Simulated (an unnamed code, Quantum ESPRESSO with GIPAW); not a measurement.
# Zn(OH)2: reducing one 1H shielding tensor by hand

A GIPAW calculation (PBEsol, plane-wave PAW, Quantum ESPRESSO with GIPAW in a patched development version; no macroscopic shape term) gives this shielding tensor, in ppm and Cartesian axes, for one H site of Zn(OH)2 (atom 4; bound to O; site symmetry 3m):

```
     10.869        0.000        0.000
      0.000       10.869        0.000
      0.000        0.000       29.650
```

The cell is the P-3m1 form of a database entry, atoms relaxed, static and at 0 K.

Reference lines, from the same functional and files: 1H: δ = (29.71 − σ) / 1.204, zero at TMS, fitted to 11 measured values, from Ca(BH4)2, Ca(OH)2, CsH2PO4, LiBH4, LiH, MgH2, NaH, NaOH and NH4H2PO4, with a scatter of 0.61 ppm r.m.s., with σ taken with the shape term of a sphere (8.3 ppm here). Kinds of site that fitted badly were split off after the misses were seen, so the scatter is that of the points kept.

**Task.** Find the isotropic shielding, the principal values, span and skew, and the reduced anisotropy and asymmetry, and turn them into shifts.

1. The isotropic value is a third of the trace: (10.869 + 10.869 + 29.650) / 3 = 17.13 ppm.

2. Line positions depend to first order on the symmetric part alone, (σ + σᵀ)/2, which here differs from the tensor by rounding at most. Less the isotropic value it is

```
     -6.260        0.000        0.000
      0.000       -6.260        0.000
      0.000        0.000       12.521
```

3. For this traceless matrix D, let p = tr(D²)/6 = 39.19 and q = det(D)/2 = 245.4. With φ = arccos(q / p^(3/2)) / 3 = 0.00°, the eigenvalues are 2√p cos(φ + 120°·m): 12.52, -6.26 and -6.26. So σ11 = 10.87, σ22 = 10.87 and σ33 = 29.65 ppm.

4. Span Ω = σ33 − σ11 = 18.78 ppm. Skew κ = 3(σ_iso − σ22)/Ω = 1.00.

5. In the Haeberlen order, zz is the value farthest from σ_iso (29.65), yy the nearest (10.87). The reduced anisotropy is σ_zz − σ_iso = 12.52 ppm and η = (σ_yy − σ_xx)/(σ_zz − σ_iso) = 0.00. η = 0 and κ = ±1 follow from the axis through the site.

6. On the shift scale δ = (29.71 − σ − 8.26) / 1.204: δ_iso = 3.59 ppm, δ11 = 8.79, δ22 = 8.79, δ33 = -6.81 ppm. From the shielding alone, a static powder pattern of a rigid site has its edges at δ11 and δ33 and its peak at δ22; dipolar couplings among these abundant spins would blur it. The line's scatter, 0.61 ppm, is the least error to expect on δ_iso. The slope was fitted to isotropic values, so its use on principal values is an assumption. The sphere's term is a rough estimate taken as isotropic; its anisotropy can move the principal values by a few ppm, most in hexagonal and trigonal cells, where this build's susceptibility is unreliable.

Measured cost of this study's runs, whether or not they are used above (PBEsol, ZnH2O2, 5 atoms, k-mesh 10×10×6, cutoff 55 Ry), all on 4 MPI ranks of Intel Xeon Platinum 8259CL at 2.50GHz (Skylake/Cascade Lake), shared host:

| program | run | wall time |
| --- | --- | --- |
| Quantum ESPRESSO's pw.x | SCF | 59 s |
| Quantum ESPRESSO's gipaw.x | NMR shieldings | 6.9 min |

Each time is that of one step. Some steps read the files of earlier runs, which need not all be listed here.

[Banner, clock, file and message-heading lines were taken out of the pw.x and gipaw.x logs.]

[Logs are printed without paths, hosts, clocks, repeated set-up lines and the standing remarks that a program may print on its own settings, such as how far it seeks lower states.]

[Hosts, paths, dates, database ids (printed as entryN), source tags and the programs' standing remarks are cut or masked in the printed files.]

[This study's Quantum ESPRESSO runs used a patched development version (8.0dev).]
